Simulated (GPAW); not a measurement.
**Monolayer P, strain +4 %: surface electronic structure**

Wanted: the bands by layer, the work function or ionisation potential, and valence spectra of monolayer P, strain +4 %.

Program: GPAW 26.7.0. Level of theory: DFT, PBEsol, PAW datasets of GPAW, plane waves, scalar-relativistic. Results are calculated unless marked as measured.

### Step 1. The structure

The cell holds 4 atoms: 4 P. Its edges and angles: a = 4.554 Å, b = 3.449 Å, c = 17.131 Å, α = 90.0°, β = 90.0°, γ = 90.0°. It derives from P. How the cell was made: sheets cut from a layered crystal; 1 sheet; biaxial strain (%): 4. Regions: L1, 2 atoms (2 P); L2, 2 atoms (2 P). Vacuum lies along c.

As a file:

```xyz
4
Lattice="4.5545 0.0000 0.0000 0.0000 3.4491 0.0000 0.0000 0.0000 17.1308" Properties=species:S:1:pos:R:3
P     1.9098    0.0000    9.6308
P     0.3675    1.7245    9.6308
P     4.1870    1.7245    7.5000
P     2.6447    0.0000    7.5000
```

### Step 2. Relaxation

The cut or typed positions aren't at rest, and spectra shift with geometry, so the relaxation comes first.

File run.py:

```python
import json
import numpy as np
from ase import Atoms
from ase.parallel import paropen
from gpaw import GPAW, PW, FermiDirac, Mixer, MixerDif, setup_paths
from ase.constraints import FixAtoms
from ase.optimize import BFGS

setup_paths.insert(0, '.')
atoms = Atoms(['P', 'P', 'P', 'P'],
              cell=[[4.554472, 0.0, 0.0], [0.0, 3.449056, 0.0], [0.0, 0.0, 17.130768]],
              scaled_positions=[[0.41932, 0.0, 0.562191], [0.08068, 0.5, 0.562191], [0.91932, 0.5, 0.437809], [0.58068, 0.0, 0.437809]],
              pbc=(True, True, True))
params = dict(mode=PW(420),
              xc='PBEsol',
              kpts={'size': (6, 6, 1), 'gamma': True},
              occupations=FermiDirac(0.02),
              nbands=-8,
              maxiter=200,
              txt='gs.txt',
              mixer=Mixer(0.05, 8, 80))
atoms.calc = calc = GPAW(**params)
opt = BFGS(atoms, trajectory='relax.traj', logfile='relax.log')
done = opt.run(fmax=0.03, steps=45)
atoms.get_potential_energy()
ef = calc.get_fermi_level()
nk, ns = len(calc.get_ibz_k_points()), calc.get_number_of_spins()
out = dict(free=atoms.get_potential_energy(force_consistent=True), ef=ef, nel=calc.get_number_of_electrons(), cell=atoms.cell[:], frac=atoms.get_scaled_positions(wrap=False),
           eig=[[calc.get_eigenvalues(k, s) for k in range(nk)] for s in range(ns)], forces=atoms.get_forces(apply_constraint=False), done=bool(done))
out['v'] = calc.get_electrostatic_potential().mean(axis=(0, 1))
with paropen('out.json', 'w') as f:
    json.dump(out, f, default=lambda a: a.tolist())
```

On the command line:

```
> gpaw-setup -f PBEsol P > setup.log
> OMP_NUM_THREADS=1 mpirun -n 2 gpaw python run.py > run.log
```

Numbers of over 12 decimals in the logs are rounded to 6 here.

The log of the run:

```text
__  _  _
 | _ |_)|_||  |
 |__||  | ||/\| - 26.7.0

units:  Angstrom and eV
cores:  2
OpenMP: True

Versions:

Paths:
        _gpaw.cpython-312-x86_64-linux-gnu.so

Git-hashes:

OMP_NUM_THREADS: 1

Environment variables:
  GPAW_CPUPY:          False
  GPAW_DEBUG:          False
  GPAW_MPI_BACKEND:    cgpaw
  GPAW_MPI_OPTIONS:    None
  GPAW_NO_C_EXTENSION: False
  GPAW_NO_GPU_MPI:     False
  GPAW_TRACE:          False
  GPAW_USE_GPUS:       False

Input parameters:
  mode=PW(ecut=420.0),
  kpts=MonkhorstPack(size=(6, 6, 1), gamma=True),
  maxiter=200,
  mixer=Pulay(name='pulay', nmaxold=8, beta=0.05, weight=80, sigma=0.015, g_ss=None),
  nbands=-8,
  occupations=Occupations(name='fermi-dirac', width=0.02, fixmagmom=False),
  xc=XC(name='PBEsol')

Diagonalizing LCAO Hamiltonian
Converting LCAO to pw mode
   .----------.
  /|          |
 * |          |
 | |          |
 | |          |
 | |          |
 | |          |
 | |          |
 | |          |
 | |          |
 | P          |
 | |  P       |
 | |          |
 | |        P |
 | |   P      |
 | |          |
 | |          |
 | |          |
 | |          |
 | |          |
 | |          |
 | .----------.
 |/          /
 *----------*

Atoms  # Å, Bohr magnetons
|   | symbol |        x |        y |        z |    initial magnetic moments |
|---|--------|----------|----------|----------|-----------------------------|
| 0 |      P | 1.909781 | 0.000000 | 9.630764 | ( 0.0000,  0.0000,  0.0000) |
| 1 |      P | 0.367455 | 1.724528 | 9.630764 | ( 0.0000,  0.0000,  0.0000) |
| 2 |      P | 4.187017 | 1.724528 | 7.500004 | ( 0.0000,  0.0000,  0.0000) |
| 3 |      P | 2.644691 | 0.000000 | 7.500004 | ( 0.0000,  0.0000,  0.0000) |

Unit cell  # Å
| periodic |        x |        y |         z |   lengths |    angles |
|----------|----------|----------|-----------|-----------|-----------|
|      yes | 4.554472 | 0.000000 |  0.000000 |  4.554472 | 90.000000 |
|      yes | 0.000000 | 3.449056 |  0.000000 |  3.449056 | 90.000000 |
|      yes | 0.000000 | 0.000000 | 17.130768 | 17.130768 | 90.000000 |

Number of symmetries: 4
Symmetry operations  # r_c * U_cc + t_c -> r_c
|   | kind |            matrix            |
|---|------|------------------------------|
| 0 |  E   |  1, 0, 0,  0, 1, 0,  0, 0, 1 |
| 1 |  σ   |  1, 0, 0,  0,-1, 0,  0, 0, 1 |
| 2 |  C2  | -1, 0, 0,  0, 1, 0,  0, 0,-1 |
| 3 |  i   | -1, 0, 0,  0,-1, 0,  0, 0,-1 |

BZ-sampling:
  Number of BZ points: 36
  Number of IBZ points: 16

  Monkhorst-Pack size: [6, 6, 1]
  Monkhorst-Pack shift: [0.083333, 0.083333, 0.0]

K-points  # in reciprocal-cell coordinates
|     |                                coordinates |     weight |
|-----|--------------------------------------------|------------|
|   0 | (  0.00000000,   0.00000000,   0.00000000) | 0.02777778 |
|   1 | (  0.00000000,   0.16666667,   0.00000000) | 0.05555556 |
|   2 | (  0.00000000,   0.33333333,   0.00000000) | 0.05555556 |
|   3 | (  0.00000000,   0.50000000,   0.00000000) | 0.02777778 |
|   4 | (  0.16666667,   0.00000000,   0.00000000) | 0.05555556 |
|   5 | (  0.16666667,   0.16666667,   0.00000000) | 0.11111111 |
|   6 | (  0.16666667,   0.33333333,   0.00000000) | 0.11111111 |
|   7 | (  0.16666667,   0.50000000,   0.00000000) | 0.05555556 |
|   8 | (  0.33333333,   0.00000000,   0.00000000) | 0.05555556 |
|   9 | (  0.33333333,   0.16666667,   0.00000000) | 0.11111111 |
| ... |                                            |            |
|  15 | (  0.50000000,   0.50000000,   0.00000000) | 0.02777778 |

Plane wave coefficients: 5305
Cutoff: 420.0 eV

Spin-components: 1 (collinear spins)
Bands:           18
Projectors:      20
Spin-degeneracy: 2
Datatype:        complex128

  Storage: CPU
  Wave functions: 24_445_440 bytes (12_222_720 per core)
  Projectors: 24_445_440 bytes (12_222_720 per core)

Parallelization:
  kpt:    2
  domain: 1
  band:   1

Density:
  Valence electrons: 20.0
  Components: 1
  Grid points: [24 18 81]
  Charge: 0.0  # |e|

Potential:
  Grid points: [24 18 81]

species:
  P:
    name:    Phosphorus
    Z:       15.0
    valence: 5
    core:    10
    charge:  0.0  # [|e|]
    compensation charges:
      type: gauss
      rc: 0.30  # [Å]
      lmax: 2
    cutoffs:
      filter: 1.69  # [Å]
      core: 1.81  # [Å]
    projectors
    | kind |    occ | energy [eV] | rcut [Å] |
    |------|--------|-------------|----------|
    |   3s |  2.000 |     -13.916 |    0.953 |
    |   3p |  3.000 |      -5.479 |    0.953 |
    |    s |        |      13.296 |    0.953 |
    |    p |        |      21.732 |    0.953 |
    |    d |        |       0.000 |    0.953 |

    Using partial waves for P as LCAO basis

Reference energy: -37147.566971  # eV

eigensolver:
  PPCG
  Converge bands: occupied
  niter=2

density mixing:
  Pulay-Mixer
  Linear mixing parameters: 0.05
  Old densities: 8
  Fourier metric: weight=80, sigma=0.015

occupation numbers:
  Fermi-Dirac:
    width: 0.0200  # eV

poisson solver:
  ecut: 3360.0  # eV

xc functional:
  name: PBEsol with 2 nearest neighbor stencil

Initialization done in: 2.570 s

convergence criteria:
- Maximum [total energy] change in last 3 cyles: 0.0005 eV / valence electron
- Maximum integral of absolute [dens]ity change: 0.0001 electrons / valence electron
- Maximum integral of absolute [eigenst]ate change: 4e-08 eV^2 / valence electron
maximum number of iterations: 200

SCF iterations
|iter     |     time |      energy | eigst |  dens |
|---------|----------|-------------|-------|-------|
|iter:   1|          |  -22.584252 | +0.12 |       |
|iter:   2|          |  -22.624666 | -1.41 | -1.01 |
|iter:   3|          |  -22.509863 | -2.52 | -1.04 |
|iter:   4|          |  -22.496609 | -2.86 | -1.42 |
|iter:   5|          |  -22.493648 | -3.69 | -2.01 |
|iter:   6|          |  -22.493401c| -4.41 | -2.18 |
|iter:   7|          |  -22.493398c| -5.58 | -2.97 |
|iter:   8|          |  -22.493396c| -5.82 | -3.07 |
|iter:   9|          |  -22.493396c| -6.67 | -3.35 |
|iter:  10|          |  -22.493400c| -6.42 | -3.39 |
|iter:  11|          |  -22.493399c| -7.37 | -3.94 |
|iter:  12|          |  -22.493400c| -7.40c| -4.06c|

Converged in 12 steps
SCF loop duration: 17.720 s (1.477 s/step)
Energy contributions relative to reference atoms: (reference = -37147.566971)

Energy contributions:
  Kinetic:          11.965150
  Coulomb:         -14.148164
  Zero:             -0.069791
  External:          0.000000
  Xc:              -20.240595
  Entropy:          -0.000000
  Spinorbit:         0.000000
  ----------------------------
  Free energy:     -22.493400
[...]
|iter:  12|          |  -22.544506c| -7.97c| -4.27c|

Converged in 12 steps
SCF loop duration: 17.923 s (1.494 s/step)
Energy contributions relative to reference atoms: (reference = -37147.566971)

Energy contributions:
  Kinetic:          15.825146
  Coulomb:         -17.021162
  Zero:             -0.077699
  External:          0.000000
  Xc:              -21.270791
  Entropy:          -0.000000
  Spinorbit:         0.000000
  ----------------------------
  Free energy:     -22.544506
  Extrapolated:    -22.544506

dipole moment: (-0.000001, -18.705005, -0.000006)  # |e|*Ang

Fermi level: -1.349
Eigenvalues  # (at kpt = [0.000, 0.000, 0.000])
| band index |      eig [eV] | occ [0-2] |
|------------|---------------|-----------|
[...]
|        ... |               |           |
[...]
Gap: 0.934 eV
Transition (v -> c):
  (s=0, k=0, n=9, [0.00, 0.00, 0.00]) -> (s=0, k=0, n=10, [0.00, 0.00, 0.00])
No difference between direct/indirect transitions

Forces  # eV/Ang
|        x |       y |        z |
|----------|---------|----------|
|  0.06611 | 0.00000 | -0.10169 |  # P    0
| -0.06611 | 0.00000 | -0.10169 |  # P    1
|  0.06611 | 0.00000 |  0.10169 |  # P    2
| -0.06611 | 0.00000 |  0.10169 |  # P    3

Force computation time: 0.170  # s
   .----------.
  /|          |
 * |          |
[...]
| P          |
 | |  P       |
[...]
| |        P |
 | |   P      |
[...]
| .----------.
 |/          /
 *----------*

Atoms  # Å, Bohr magnetons
|   | symbol |        x |         y |        z |    initial magnetic moments |
|---|--------|----------|-----------|----------|-----------------------------|
| 0 |      P | 1.872219 | -0.000000 | 9.615103 | ( 0.0000,  0.0000,  0.0000) |
| 1 |      P | 0.405017 |  1.724528 | 9.615103 | ( 0.0000,  0.0000,  0.0000) |
| 2 |      P | 4.149455 |  1.724528 | 7.515665 | ( 0.0000,  0.0000,  0.0000) |
| 3 |      P | 2.682253 |  0.000000 | 7.515665 | ( 0.0000,  0.0000,  0.0000) |

Unit cell  # Å
| periodic |        x |        y |         z |   lengths |    angles |
|----------|----------|----------|-----------|-----------|-----------|
|      yes | 4.554472 | 0.000000 |  0.000000 |  4.554472 | 90.000000 |
|      yes | 0.000000 | 3.449056 |  0.000000 |  3.449056 | 90.000000 |
|      yes | 0.000000 | 0.000000 | 17.130768 | 17.130768 | 90.000000 |

Initialization done in: 0.377 s

convergence criteria:
- Maximum [total energy] change in last 3 cyles: 0.0005 eV / valence electron
- Maximum integral of absolute [dens]ity change: 0.0001 electrons / valence electron
- Maximum integral of absolute [eigenst]ate change: 4e-08 eV^2 / valence electron
maximum number of iterations: 200

SCF iterations
|iter     |     time |      energy | eigst |  dens |
|---------|----------|-------------|-------|-------|
|iter:   1|          |  -22.545289c| -4.52 |       |
[...]
|iter:   5|          |  -22.545220c| -6.81 | -3.87 |
|iter:   6|          |  -22.545220c| -7.57c| -4.14c|

Converged in 6 steps
SCF loop duration: 8.427 s (1.404 s/step)
Energy contributions relative to reference atoms: (reference = -37147.566971)

Energy contributions:
  Kinetic:          15.837072
  Coulomb:         -17.037375
  Zero:             -0.077654
  External:          0.000000
  Xc:              -21.267262
  Entropy:          -0.000000
  Spinorbit:         0.000000
  ----------------------------
  Free energy:     -22.545220
  Extrapolated:    -22.545220

dipole moment: (0.000848, -18.704593, 0.003189)  # |e|*Ang

Fermi level: -1.349
Eigenvalues  # (at kpt = [0.000, 0.000, 0.000])
| band index |      eig [eV] | occ [0-2] |
|------------|---------------|-----------|
[...]
|        ... |               |           |
[...]
Gap: 0.954 eV
Transition (v -> c):
  (s=0, k=0, n=9, [0.00, 0.00, 0.00]) -> (s=0, k=0, n=10, [0.00, 0.00, 0.00])
No difference between direct/indirect transitions

Forces  # eV/Ang
|        x |       y |        z |
|----------|---------|----------|
|  0.02444 | 0.00000 | -0.08193 |  # P    0
| -0.02444 | 0.00000 | -0.08193 |  # P    1
|  0.02444 | 0.00000 |  0.08193 |  # P    2
| -0.02444 | 0.00000 |  0.08193 |  # P    3

Force computation time: 0.153  # s
   .----------.
  /|          |
 * |          |
[...]
| |          |
 | P          |
 | |  P       |
 | |          |
 | |        P |
 | |   P      |
 | |          |
 | |          |
 | |          |
 | |          |
 | |          |
 | |          |
 | .----------.
 |/          /
 *----------*

Atoms  # Å, Bohr magnetons
|   | symbol |        x |         y |        z |    initial magnetic moments |
|---|--------|----------|-----------|----------|-----------------------------|
| 0 |      P | 1.873275 | -0.000000 | 9.610851 | ( 0.0000,  0.0000,  0.0000) |
| 1 |      P | 0.403961 |  1.724528 | 9.610851 | ( 0.0000,  0.0000,  0.0000) |
| 2 |      P | 4.150511 |  1.724528 | 7.519917 | ( 0.0000,  0.0000,  0.0000) |
| 3 |      P | 2.681197 |  0.000000 | 7.519917 | ( 0.0000,  0.0000,  0.0000) |

Unit cell  # Å
| periodic |        x |        y |         z |   lengths |    angles |
|----------|----------|----------|-----------|-----------|-----------|
|      yes | 4.554472 | 0.000000 |  0.000000 |  4.554472 | 90.000000 |
|      yes | 0.000000 | 3.449056 |  0.000000 |  3.449056 | 90.000000 |
|      yes | 0.000000 | 0.000000 | 17.130768 | 17.130768 | 90.000000 |

Initialization done in: 0.354 s

convergence criteria:
- Maximum [total energy] change in last 3 cyles: 0.0005 eV / valence electron
- Maximum integral of absolute [dens]ity change: 0.0001 electrons / valence electron
- Maximum integral of absolute [eigenst]ate change: 4e-08 eV^2 / valence electron
maximum number of iterations: 200

SCF iterations
|iter     |     time |      energy | eigst |  dens |
|---------|----------|-------------|-------|-------|
|iter:   1|          |  -22.547395c| -3.78 |       |
|iter:   2|          |  -22.547058c| -5.45 | -2.53 |
|iter:   3|          |  -22.546079c| -4.10 | -2.60 |
|iter:   4|          |  -22.546080c| -5.88 | -3.19 |
|iter:   5|          |  -22.546042c| -6.22 | -3.21 |
|iter:   6|          |  -22.546004c| -5.42 | -3.22 |
|iter:   7|          |  -22.546003c| -6.07 | -3.53 |
|iter:   8|          |  -22.546000c| -6.62 | -3.76 |
|iter:   9|          |  -22.546000c| -7.95c| -4.10c|

Converged in 9 steps
SCF loop duration: 14.198 s (1.578 s/step)
Energy contributions relative to reference atoms: (reference = -37147.566971)

Energy contributions:
  Kinetic:          16.225397
  Coulomb:         -17.332310
  Zero:             -0.078581
  External:          0.000000
  Xc:              -21.360507
  Entropy:          -0.000000
  Spinorbit:         0.000000
  ----------------------------
  Free energy:     -22.546000
  Extrapolated:    -22.546000

dipole moment: (-0.000023, -18.704865, -0.000086)  # |e|*Ang

Fermi level: -1.349
Eigenvalues  # (at kpt = [0.000, 0.000, 0.000])
| band index |      eig [eV] | occ [0-2] |
|------------|---------------|-----------|
[...]
|        ... |               |           |
[...]
|         10 |        -0.933 |     0.000 |
|         11 |        -0.793 |     0.000 |
|         12 |         0.026 |     0.000 |
|         13 |         0.945 |     0.000 |
|         14 |         2.697 |     0.000 |
|         15 |         2.724 |     0.000 |
|         16 |         3.866 |     0.000 |
|         17 |         4.426 |     0.000 |

Gap: 0.961 eV
Transition (v -> c):
  (s=0, k=0, n=9, [0.00, 0.00, 0.00]) -> (s=0, k=0, n=10, [0.00, 0.00, 0.00])
No difference between direct/indirect transitions

Forces  # eV/Ang
|        x |       y |        z |
|----------|---------|----------|
| -0.00786 | 0.00000 | -0.00661 |  # P    0
|  0.00787 | 0.00000 | -0.00661 |  # P    1
| -0.00787 | 0.00000 |  0.00661 |  # P    2
|  0.00786 | 0.00000 |  0.00661 |  # P    3

Force computation time: 0.180  # s
```

The job ended after 81 s (2 MPI ranks of Intel Xeon at 2.80GHz (Skylake/Cascade Lake), shared host; 2.6 min of CPU time).

Step by step:

```tsv
step	energy less that of the first step (eV)	largest force (eV/Å)
1	0.0000	0.6225
2	-0.0198	0.4901
3	-0.0511	0.1213
4	-0.0518	0.0855
5	-0.0526	0.0103
```

The atoms that moved most (Å):

```tsv
atom	dx	dy	dz	length
P1	-0.037	0.000	-0.020	0.042
P4	0.037	0.000	0.020	0.042
P2	0.037	0.000	-0.020	0.042
P3	-0.037	0.000	0.020	0.042
```

Final coordinates:

```
P
1.0
     4.55447    0.00000    0.00000
     0.00000    3.44906    0.00000
     0.00000    0.00000   17.13077
P
4
Cartesian
  1.8733 0.0000 9.6109
  0.4040 1.7245 9.6109
  4.1505 1.7245 7.5199
  2.6812 0.0000 7.5199
```

A gap read on the k-mesh alone can miss the band edges.

This step gave:

```
free energy                                                         : -22.55 eV
Fermi energy                                                        : -1.349 eV
gap on the k-mesh                                                   : 0.9608 eV
ionisation potential, upper face                                    : 5.051 eV
upper vacuum level less the lowest empty level (Kohn–Sham affinity) : 4.090 eV
ionisation potential, lower face                                    : 5.051 eV
```

The relaxation ends 13 meV an atom lower, with a reported largest force of 0.010 eV/Å.

(Part 1 of 2 ends here.)

[Logs are printed without paths, hosts, clocks, repeated set-up lines and the standing remarks that a program may print on its own settings, such as how far it seeks lower states.]

[Hosts, paths, dates, database ids (printed as entryN), source tags and the programs' standing remarks are cut or masked in the printed files.]

[Maps of the electrostatic potential energy from the unnamed code leave out the sawtooth potential of an applied field or a dipole correction, so their vacuum need not be flat; work functions include it.]
